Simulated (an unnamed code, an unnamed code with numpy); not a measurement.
## WS2 (Tungstenite): Seebeck coefficient, 300 K against p-type doping, fitted and tested on a withheld row

System: WS2 (Tungstenite), 1 W and 2 S in the cell, space group R3m. Cell as run: a = 6.235, b = 6.235, c = 6.235 Å, angles 29.1, 29.1, 29.1°, 3 atoms. From the study “Band extrema and thermoelectric coefficients of WS2 (Tungstenite)”.

Method: DFT PBEsol+D4, scalar-relativistic, plane waves, PAW; PAW set soft_1 (unnamed code). Settings shared by all rows: cutoff 420 eV. Semilocal functionals usually give gaps that are too small, and light masses that are too light along with them. Spin–orbit coupling is left out, which can shift and split bands of the heavier elements.

Boltzmann transport in rigid bands with a constant relaxation time, without phonon drag. Mean of the diagonal.

Computed values, one withheld:

```
p-type doping (cm⁻³)  Seebeck coefficient, 300 K (μV/K)
            1.000e17                              628.9
            1.000e18                              431.1
            3.000e18                                  ?
            1.000e19                              238.5
            3.000e19                              155.3
            1.000e20                               83.2
            3.000e20                               42.6
            1.000e21                               20.4
```

Choose a law, fit it, and give the withheld Seebeck coefficient, 300 K (p-type doping = 3.000e18 cm⁻³).

**Law.** For a non-degenerate semiconductor the Seebeck coefficient moves by (k/e) ln 10 = 198 μV/K for each decade of carriers, a straight line in log10 n. Only rows with |S| over 200 μV/K (a picked bound, near the onset of degeneracy) and past any maximum of |S| are used. In symbols, S = c0 + c1 log10 n, with Seebeck coefficient, 300 K in μV/K.

**Fit.** Least squares on 3 rows: the means are 18 for log10 n and 432.833 for the value; the sums about the means are Sxx = 2 and Sxy = -390.4. So c1 = Sxy/Sxx = -195.2 and c0 = 432.833 − c1 × 18 = 3946.43.

```
p-type doping (cm⁻³)  log10 n  computed     fit  computed − fit
            1.000e17       17     628.9  628.03            0.87
            1.000e18       18     431.1  432.83           -1.73
            1.000e19       19     238.5  237.63            0.87
```

The slope is -195 μV/K a decade, 98 % of the non-degenerate 198.

**Prediction.** At p-type doping = 3.000e18 cm⁻³, log10 n = 18.477, so the law predicts 339.72 μV/K. The computed value is 337.8 μV/K, 1.92 below the prediction (0.6 % of it). The row lies between fitted rows, so this is an interpolation.

Measured cost of this study's runs, whether or not they are used above (unnamed code, PBEsol+D4, WS2, 3 atoms, cutoff 420 eV), all on 4 threads of Arm Neoverse V1, shared host:

| run | k-mesh | dense mesh | runs | wall time |
| --- | --- | --- | --- | --- |
| SCF | 6×6×6 | – | 1 | 1 s |
| cell relaxation | 12×12×12 | – | 2 | 14 to 37 s each |
| SCF, dense-mesh levels and bands, from a saved state | 12×12×12 | 18×18×18 | 1 | 16 s |
| SCF and states at listed k-points, from a saved state | 12×12×12 | – | 3 | 5.2 to 7.8 s each |

Each time is that of one step. Some steps read the files of earlier runs, which need not all be listed here.

[Launcher and loader lines and one remark on files are left out of these logs.]

[Logs are printed without paths, hosts, clocks, repeated set-up lines and the standing remarks that a program may print on its own settings, such as how far it seeks lower states.]

[Hosts, paths, dates, database ids (printed as entryN), source tags and the programs' standing remarks are cut or masked in the printed files.]
